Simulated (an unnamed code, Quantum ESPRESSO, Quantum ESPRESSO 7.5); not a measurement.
# Cd(0001), 4 layers against a metal electrode

How does the Fermi level of Cd(0001), 4 layers move as charge is added against a counter-electrode?

Method: plane-wave DFT, PBE, GBRV ultrasoft pseudopotentials (geometry by the unnamed code with PAW datasets; geometry under PBE), in Quantum ESPRESSO 7.5.

**What experiment says.**

“Anisotropic work function of elemental crystals” (2019, arxiv:1902.07811) quotes from earlier work for Cd (polycrystalline sample, no single face): work function, loosely compared (polycrystalline sample, no single face) 4.08 eV.

## 1. The starting structure

The cell holds 4 atoms: 4 Cd. Cell: a = 2.980 Å, b = 2.980 Å, c = 23.430 Å, α = 90.0°, β = 90.0°, γ = 60.0°. It derives from Cd. Vacuum lies along c.

## 2. Geometry from the unnamed code

The geometry comes first, from a plane-wave PAW code, so that the later runs on this slab share one structure.

Input file input.yaml:

```yaml
crystal:
  lattice:
    - [2.98, 0.0, 0.0]
    - [1.49, 2.5807557033, 0.0]
    - [0.0, 0.0, 23.43042]
  atoms:
    - { symbol: Cd, position: [0.6666666667, 0.6666666667, 0.3200966948] }
    - { symbol: Cd, position: [0.0, 0.0, 0.4400322316] }
    - { symbol: Cd, position: [0.6666666667, 0.6666666667, 0.5599677684] }
    - { symbol: Cd, position: [0.0, 0.0, 0.6799033052] }
kpoints:
  mp_grid: { grid: [12, 12, 1] }
hamiltonian:
  xc: pbe
scf:
  occupations: { method: fermi_dirac, width: 0.1 }
  convergence: { dr2_threshold: 1.0e-08 }
efield:
  axis: 3
  dipole_correction: true
  ramp_position: 0.97
  ramp_width: 0.04
relax:
  f_tol: 0.01
  constraints: [{ sites: [0, 1] }]
output:
  write_potential: true
  write_density: true
  volumetric_format: npy
```

Command:

```
dft run input.yaml --threads 4 --pin off --max-ram 8192MiB --backend cpu --events-out ev --progress --plain --runs-dir out
```

Numbers of over 12 decimals in the logs are rounded to 6 here.

The program printed:

```text
Engine: dft, aarch64-unknown-linux-gnu
Pseudopotentials: kind: paw
Pseudopotential: Cd, paw, valence charge 20, recommended cutoff 420 eV (normal), Cd.paw
Functional definition: PBE
  parameter kappa = 0.804
  parameter beta = 0.066725
  exchange = pbe_x(kappa = kappa, mu = beta*pi^2/3)
  correlation = pbe_c(beta = beta)
Crystal: 4 atoms, lattice volume = 180.195 Å³
Basis set: ecut = 420 eV, 3427 PW (Γ), exchange–correlation on 40×40×320 points (8 copies of the dense FFT grid, shifted against one another)
Bands: 48, of which v1, the nominal top of the filled ones, is band 40 counted from 1 (39 counted from 0)
Symmetry: 6 space group operations
k-points: 19 of 144 (time reversal used)
Non-local potential: Cd, projectors of the file, l = 0: 3, l = 1: 2, l = 2: 2, l = 3: 1
PAW form: soft (Blöchl's): semilocal exchange-correlation on the pseudo side does not see the compensation charge
PAW one-centre angular grid: Cd, 590 points (default); XC on 64 Gauss nodes
Initial density: superposition of atomic densities (neutral atoms: chi_scale 0, normalization atom), corrected by the library's trained network
Initial wavefunctions: pseudopotential atomic-orbital guess
Functional: x = pbe(κ = 0.804, μ = 0.219515), c = pbe(β = 0.066725)
SCF iter   1: F=—  HF=-33017.633704 eV  |F-HF|=—  |Δ(HF+E_count)|=         —  Δρ=1.46e-3  dr2=2.41e-2  ethr=1.77e-3  p=0.001 e·Å  D=1.18e-3 V/Å  ΔV_dip=-0.03 eV  dr2_dipole=1.37e-4  V_vac-E_F(+/−)=3.79/3.82 eV  ⟨swp⟩=9.1  Hψ=3867  notcnv=0  defer=8
efield: sawtooth ramp at fractional position 0.9700 (set: `efield.ramp_position`, or a place that a band, a saddle search or an elastic batch's reference lends), width 0.0400; the density the first Hamiltonian is built on has a dipole p = 0.001 e·Å; the dipole correction subtracts the counter field D = 1.18e-3 V/Å, which shifts the + side's vacuum level by -0.03 eV against the − side's; the planar-averaged density in the ramp window peaks in size at 5.4e-5 e/Å³
preconditioner: auto → LDOS  [metal: Δε(μ)=0.208 eV  Ē_g=12.134 eV  σ=0.100 eV  W_gap=0.42  n_scr=16 (ndim 8)  ℏωp=19.2 eV  f_vac=0.494  D(μ)=0.99/eV (n_scr^D=6)  β→1.0]
SCF iter   2: F=—  HF=-33017.632831 eV  |F-HF|=—  |Δ(HF+E_count)|=   8.72e-4  Δρ=1.52e-3  dr2=4.41e-3  ethr=3.01e-5  p=-0.000 e·Å  D=-1.81e-4 V/Å  ΔV_dip=0.00 eV  dr2_dipole=2.27e-6  V_vac-E_F(+/−)=3.73/3.73 eV  ⟨swp⟩=2.4  Hψ=1733  notcnv=0  defer=15
SCF iter   3: F=—  HF=-33017.631703 eV  |F-HF|=—  |Δ(HF+E_count)|=   1.13e-3  Δρ=6.15e-4  dr2=9.68e-4  ethr=5.51e-6  p=0.000 e·Å  D=4.22e-5 V/Å  ΔV_dip=-0.00 eV  dr2_dipole=6.08e-7  V_vac-E_F(+/−)=3.72/3.72 eV  ⟨swp⟩=2.1  Hψ=1492  notcnv=0  defer=15
SCF iter   4: F=—  HF=-33017.631504 eV  |F-HF|=—  |Δ(HF+E_count)|=   2.00e-4  Δρ=9.53e-5  dr2=5.75e-5  ethr=1.21e-6  p=0.000 e·Å  D=1.88e-5 V/Å  ΔV_dip=-0.00 eV  dr2_dipole=1.18e-7  V_vac-E_F(+/−)=3.71/3.71 eV  ⟨swp⟩=2.0  Hψ=1278  notcnv=0  defer=15
SCF iter   5: F=—  HF=-33017.631491 eV  |F-HF|=—  |Δ(HF+E_count)|=   1.31e-5  Δρ=3.67e-5  dr2=3.30e-6  ethr=7.19e-8  p=-0.000 e·Å  D=-4.96e-6 V/Å  ΔV_dip=0.00 eV  dr2_dipole=1.50e-10  V_vac-E_F(+/−)=3.71/3.71 eV  ⟨swp⟩=2.0  Hψ=1319  notcnv=0  defer=15
SCF iter   6: F=—  HF=-33017.631516 eV  |F-HF|=—  |Δ(HF+E_count)|=   2.54e-5  Δρ=9.16e-6  dr2=1.25e-7  ethr=4.12e-9  p=-0.000 e·Å  D=-9.84e-7 V/Å  ΔV_dip=0.00 eV  dr2_dipole=4.65e-13  V_vac-E_F(+/−)=3.71/3.71 eV  ⟨swp⟩=2.0  Hψ=1345  notcnv=0  defer=15
SCF iter   7: F=—  HF=-33017.631516 eV  |F-HF|=—  |Δ(HF+E_count)|=   1.89e-7  Δρ=3.98e-6  dr2=5.47e-8  ethr=1.56e-10  p=0.000 e·Å  D=3.05e-7 V/Å  ΔV_dip=-0.00 eV  dr2_dipole=2.23e-11  V_vac-E_F(+/−)=3.71/3.71 eV  ⟨swp⟩=2.6  Hψ=1887  notcnv=0  defer=15
SCF iter   8: F=-33017.631516 eV  HF=-33017.631516 eV  |F-HF|=4.66e-10  |Δ(HF+E_count)|=   4.65e-9  Δρ=6.24e-7  dr2=5.83e-10  ethr=1.25e-11  p=0.000 e·Å  D=1.10e-6 V/Å  ΔV_dip=-0.00 eV  dr2_dipole=5.74e-12  V_vac-E_F(+/−)=3.71/3.71 eV  ⟨swp⟩=6.7  Hψ=5613  notcnv=0
SCF 1 converged in 8 iterations: F = -33017.631516 eV  dr2 = 5.83e-10
  greatest PAW one-centre occupation: 1.000 electrons in one spin orbital (limit 2), on the Cd atom at site 1 (counted from 0), in its partial waves of l = 0
relax step   1: F+E_penalty+E_count = -33017.63151633 eV  Δ(F+E_penalty+E_count) = +0.000e0 eV  max|allowed force component| = 9.971e-2 eV/Å  Δτ_max = 0.0000 Å  (8 SCF iters, accepted)
Initial density: handed on by an earlier stage of this run
Initial wavefunctions: those handed on with the density
iter 1 solved again at ethr=1.48e-5 eV; its pass at ethr=3.10e-3 eV (dr2=1.18e-2 eV) is discarded
SCF iter   1: F=—  HF=-33017.639825 eV  |F-HF|=—  |Δ(HF+E_count)|=         —  Δρ=2.33e-3  dr2=9.84e-3  ethr=1.48e-5  p=0.000 e·Å  D=1.15e-6 V/Å  ΔV_dip=-0.00 eV  dr2_dipole=3.95e-4  V_vac-E_F(+/−)=3.76/3.76 eV  ⟨swp⟩=2.0  Hψ=3572  notcnv=0  defer=17
efield: sawtooth ramp at fractional position 0.9700 (set: `efield.ramp_position`, or a place that a band, a saddle search or an elastic batch's reference lends), width 0.0400; the density the first Hamiltonian is built on has a dipole p = 0.000 e·Å; the dipole correction subtracts the counter field D = 1.15e-6 V/Å, which shifts the + side's vacuum level by -0.00 eV against the − side's; the planar-averaged density in the ramp window peaks in size at 7.0e-7 e/Å³
preconditioner: auto → LDOS  [insulator: Δε(μ)=0.266 eV  Ē_g=12.086 eV  σ=0.100 eV  W_gap=0.52  n_scr=16 (ndim 8)  ℏωp=19.2 eV  f_vac=0.487  D(μ)=0.80/eV (n_scr^D=6)  ε∞_Penn≈3.5  β→1.0]
SCF iter   2: F=—  HF=-33017.642252 eV  |F-HF|=—  |Δ(HF+E_count)|=   2.43e-3  Δρ=1.33e-3  dr2=9.54e-3  ethr=1.23e-5  p=0.004 e·Å  D=4.11e-3 V/Å  ΔV_dip=-0.10 eV  dr2_dipole=1.26e-3  V_vac-E_F(+/−)=3.62/3.72 eV  ⟨swp⟩=2.1  Hψ=1481  notcnv=0  defer=17
SCF iter   3: F=—  HF=-33017.640549 eV  |F-HF|=—  |Δ(HF+E_count)|=   1.70e-3  Δρ=3.21e-4  dr2=2.87e-4  ethr=1.19e-5  p=0.001 e·Å  D=1.41e-3 V/Å  ΔV_dip=-0.03 eV  dr2_dipole=2.77e-6  V_vac-E_F(+/−)=3.70/3.73 eV  ⟨swp⟩=2.0  Hψ=1373  notcnv=0  defer=17
SCF iter   4: F=—  HF=-33017.640583 eV  |F-HF|=—  |Δ(HF+E_count)|=   3.34e-5  Δρ=1.46e-4  dr2=8.38e-5  ethr=3.59e-7  p=0.002 e·Å  D=1.90e-3 V/Å  ΔV_dip=-0.04 eV  dr2_dipole=4.58e-6  V_vac-E_F(+/−)=3.68/3.72 eV  ⟨swp⟩=2.0  Hψ=1424  notcnv=0  defer=17
SCF iter   5: F=—  HF=-33017.640548 eV  |F-HF|=—  |Δ(HF+E_count)|=   3.45e-5  Δρ=2.15e-5  dr2=1.21e-6  ethr=1.05e-7  p=0.002 e·Å  D=1.78e-3 V/Å  ΔV_dip=-0.04 eV  dr2_dipole=1.72e-8  V_vac-E_F(+/−)=3.68/3.72 eV  ⟨swp⟩=2.0  Hψ=1349  notcnv=0  defer=17
SCF iter   6: F=—  HF=-33017.640564 eV  |F-HF|=—  |Δ(HF+E_count)|=   1.63e-5  Δρ=8.48e-6  dr2=1.18e-7  ethr=1.52e-9  p=0.002 e·Å  D=1.81e-3 V/Å  ΔV_dip=-0.04 eV  dr2_dipole=1.15e-8  V_vac-E_F(+/−)=3.68/3.72 eV  ⟨swp⟩=2.1  Hψ=1409  notcnv=0  defer=18
SCF iter   7: F=-33017.640564 eV  HF=-33017.640564 eV  |F-HF|=3.49e-9  |Δ(HF+E_count)|=   8.96e-8  Δρ=2.10e-6  dr2=6.01e-9  ethr=1.25e-11  p=0.002 e·Å  D=1.81e-3 V/Å  ΔV_dip=-0.04 eV  dr2_dipole=2.37e-10  V_vac-E_F(+/−)=3.68/3.72 eV  ⟨swp⟩=7.0  Hψ=5919  notcnv=0
SCF 2 converged in 7 iterations: F = -33017.640564 eV  dr2 = 6.01e-9
relax step   2: F+E_penalty+E_count = -33017.64056435 eV  Δ(F+E_penalty+E_count) = -9.048e-3 eV  max|allowed force component| = 6.113e-3 eV/Å  Δτ_max = 0.1781 Å  (7 SCF iters, accepted)
SCF iter   1: F=—  HF=-33017.640583 eV  |F-HF|=—  |Δ(HF+E_count)|=         —  Δρ=1.64e-4  dr2=4.32e-5  ethr=5.64e-7  p=0.002 e·Å  D=1.81e-3 V/Å  ΔV_dip=-0.04 eV  dr2_dipole=2.46e-6  V_vac-E_F(+/−)=3.69/3.73 eV  ⟨swp⟩=4.5  Hψ=2139  notcnv=0  defer=19
efield: sawtooth ramp at fractional position 0.9700 (set: `efield.ramp_position`, or a place that a band, a saddle search or an elastic batch's reference lends), width 0.0400; the density the first Hamiltonian is built on has a dipole p = 0.002 e·Å; the dipole correction subtracts the counter field D = 1.81e-3 V/Å, which shifts the + side's vacuum level by -0.04 eV against the − side's; the planar-averaged density in the ramp window peaks in size at 1.2e-6 e/Å³
preconditioner: auto → LDOS  [insulator: Δε(μ)=0.248 eV  Ē_g=12.066 eV  σ=0.100 eV  W_gap=0.51  n_scr=16 (ndim 8)  ℏωp=19.2 eV  f_vac=0.486  D(μ)=0.80/eV (n_scr^D=6)  ε∞_Penn≈3.5  β→1.0]
SCF iter   2: F=—  HF=-33017.640591 eV  |F-HF|=—  |Δ(HF+E_count)|=   8.25e-6  Δρ=9.10e-5  dr2=4.65e-5  ethr=5.40e-8  p=0.002 e·Å  D=1.94e-3 V/Å  ΔV_dip=-0.05 eV  dr2_dipole=1.02e-5  V_vac-E_F(+/−)=3.68/3.73 eV  ⟨swp⟩=2.1  Hψ=1673  notcnv=0  defer=19
SCF iter   3: F=—  HF=-33017.640581 eV  |F-HF|=—  |Δ(HF+E_count)|=   1.00e-5  Δρ=2.19e-5  dr2=2.10e-6  ethr=5.40e-8  p=0.002 e·Å  D=1.80e-3 V/Å  ΔV_dip=-0.04 eV  dr2_dipole=8.29e-9  V_vac-E_F(+/−)=3.68/3.73 eV  ⟨swp⟩=2.0  Hψ=1342  notcnv=0  defer=19
SCF iter   4: F=—  HF=-33017.640601 eV  |F-HF|=—  |Δ(HF+E_count)|=   2.01e-5  Δρ=1.28e-5  dr2=6.09e-7  ethr=2.62e-9  p=0.002 e·Å  D=1.81e-3 V/Å  ΔV_dip=-0.04 eV  dr2_dipole=2.49e-8  V_vac-E_F(+/−)=3.68/3.73 eV  ⟨swp⟩=2.3  Hψ=1539  notcnv=0  defer=19
SCF iter   5: F=—  HF=-33017.640601 eV  |F-HF|=—  |Δ(HF+E_count)|=   1.27e-7  Δρ=1.81e-6  dr2=1.69e-8  ethr=7.61e-10  p=0.002 e·Å  D=1.82e-3 V/Å  ΔV_dip=-0.04 eV  dr2_dipole=2.03e-12  V_vac-E_F(+/−)=3.68/3.73 eV  ⟨swp⟩=2.0  Hψ=1352  notcnv=0  defer=19
SCF iter   6: F=-33017.640601 eV  HF=-33017.640601 eV  |F-HF|=1.10e-9  |Δ(HF+E_count)|=   2.36e-9  Δρ=6.10e-7  dr2=1.40e-9  ethr=1.25e-11  p=0.002 e·Å  D=1.82e-3 V/Å  ΔV_dip=-0.04 eV  dr2_dipole=1.73e-10  V_vac-E_F(+/−)=3.68/3.73 eV  ⟨swp⟩=8.3  Hψ=5335  notcnv=0
SCF 3 converged in 6 iterations: F = -33017.640601 eV  dr2 = 1.40e-9
relax step   3: F+E_penalty+E_count = -33017.64060087 eV  Δ(F+E_penalty+E_count) = -3.653e-5 eV  max|allowed force component| = 6.479e-4 eV/Å  Δτ_max = 0.0100 Å  (6 SCF iters, accepted)
NSCF: frozen V_eff on 19 k-points
the band table was solved once a step of the walk had ended and its energy, with any forces and stress, was formed, with the checks that follow a solve (4176 applications of the Hamiltonian). They found nothing against the state; the energy, forces and stress were not computed again (output.eigenvalues in the input reference)
WARN: The output density's exchange-correlation potential varies sharply where the density is thin. Do not read a vacuum level from v_tot or v_xc, or from such a field of the output density. On a cell that repeats whose density bears no net charge and no dipole along the vacuum's axis use v_es (v_loc + v_h of the components); under efield.dipole_correction with no amplitude use v_es + v_field, which holds any externa [...]
SCF converged after 6 iterations
Free energy (F): -33017.640601 eV
Harris-Foulkes:  -33017.640601 eV  (|F-HF|=1.10e-9)
Internal energy: -33017.613205 eV  (E = F + TS)
E sigma→0 (E₀):  -33017.626903 eV
Entropy (-TS):   -0.027396 eV (-6.849 meV/atom)
Fermi energy:    5.146551 eV
Dipole field:    D = 0.001799 V/Å  (p = 0.001791 e·Å, saw-weighted, corrected)
Work function:   Φ+ = 3.6833 eV   Φ− = 3.7254 eV
Levels:          The Fermi level and band energies are counted from a zero that moves with the ramp; work functions are not
--- Per-component energies (eV) ---
  E_band       = -2340.502791
  E_kinetic    = 2018.428447
  E_local      = -91965.505028  (includes V_loc(G=0)·N_el)
  E_nonlocal   = 127.807466
  E_hartree    = 45259.657342
  E_xc         = -708.076243
  E_vxc        = -888.048609  (∫ρ·V_xc dr)
  E_paw        = -16327.748756  (= ΣΔE_a)
  E_vpaw       = -2152.455636  (= ΣTr[D̂ρ^β])
  E_aug_tail   = 0.000057  (compensation charges beyond the density's cutoff)
  E_efield     = 0.000002  (sawtooth field / dipole correction)
  E_vefield    = -0.044147  (∫n·V_field dr)
  E_ewald      = 28577.823510
  E_smearing   = -0.027396  (= −TS)
  E_closure    = 0.000000  (closes the sum)
  Σ components = -33017.640601   (vs F -33017.640601, Δ=0.00e0)
--- Forces (eV/Å), atoms counted from 1 ---
  atom   1  Cd    -0.00000000     0.00000000    -0.09583547
  atom   2  Cd     0.00000000    -0.00000000     0.09589008
  atom   3  Cd    -0.00000000     0.00000000    -0.00064788
  atom   4  Cd     0.00000000    -0.00000000     0.00058285
  max |Σ_I F_I| component: 1.04e-5 eV/Å
--- Band table (eV; the first three rows and the last of 19) ---
  k-point 0: bands = [... 36 lower, -3.3101, -2.5014, -1.0990, 0.6439, 3.0020, 5.3412, 7.6217, 8.7326, ... 4 higher]
  k-point 1: bands = [... 36 lower, -3.1237, -2.3179, -0.9293, 0.7800, 3.2356, 5.5229, 7.7783, 8.8918, ... 4 higher]
  k-point 2: bands = [... 36 lower, -2.6179, -1.8014, -0.4345, 1.1973, 3.9006, 6.0579, 8.2439, 9.3673, ... 4 higher]
  k-point 18: bands = [... 36 lower, 5.4666, 5.4937, 5.9016, 6.1573, 6.1894, 6.6259, 7.3409, 7.3639, ... 4 higher]
--- Relaxed structure (3 steps of the walk, 3 accepted, 0 SCFs on fresh bases) ---
  F+E_penalty+E_count = -33017.64060087 eV   max|allowed force component| = 6.479e-4 eV/Å
  atoms:
    - { symbol: Cd, position: [0.666667, 0.666667, 0.320097] }
    - { symbol: Cd, position: [0.0, 0.0, 0.440032] }
    - { symbol: Cd, position: [0.666667, 0.666667, 0.564313] }
    - { symbol: Cd, position: [0, 0, 0.687930] }
```

Wall time 8.9 s (4 threads of Arm Neoverse V2, shared host); peak memory 0.5 GiB; 34 s of CPU time.

Relaxation path:

```
step  energy less that of the first step (eV)  largest force component (eV/Å)
   1                                   0.0000                          0.0997
   2                                  -0.0090                          0.0061
   3                                  -0.0091                          0.0006
```

The atoms that moved most (Å):

```
atom     dx     dy     dz  length
 Cd4  0.000  0.000  0.188   0.188
 Cd3  0.000  0.000  0.102   0.102
```

Final coordinates:

```xyz
4
Lattice="2.9800 0.0000 0.0000 1.4900 2.5808 0.0000 0.0000 0.0000 23.4304" Properties=species:S:1:pos:R:3
Cd    2.9800    1.7205    7.5000
Cd    0.0000    0.0000   10.3101
Cd    2.9800    1.7205   13.2221
Cd    0.0000    0.0000   16.1185
```

The relaxation lowers the energy by 2 meV an atom. Held were the atoms numbered 1 and 2; the forces quoted are those on the free ones.

Read from the output:

| Item | Value |
| --- | --- |
| free energy | -33017.6406 eV |
| energy at zero smearing | -33017.6269 eV |
| smearing term TS | 0.02740 eV |
| Fermi energy | 5.147 eV |
| symmetry operations | 6 |
| work function of the upper face | 3.683 eV |
| work function of the lower face | 3.725 eV |
| dipole along the normal | 0.001791 e·Å |

(Continued in part 2 of 6.)

[Logs are printed without paths, hosts, clocks, repeated set-up lines and the standing remarks that a program may print on its own settings, such as how far it seeks lower states.]

[Hosts, paths, dates, database ids (printed as entryN), source tags and the programs' standing remarks are cut or masked in the printed files.]

[Maps of the electrostatic potential energy from the unnamed code leave out the sawtooth potential of an applied field or a dipole correction, so their vacuum need not be flat; planar profiles and work functions include it.]
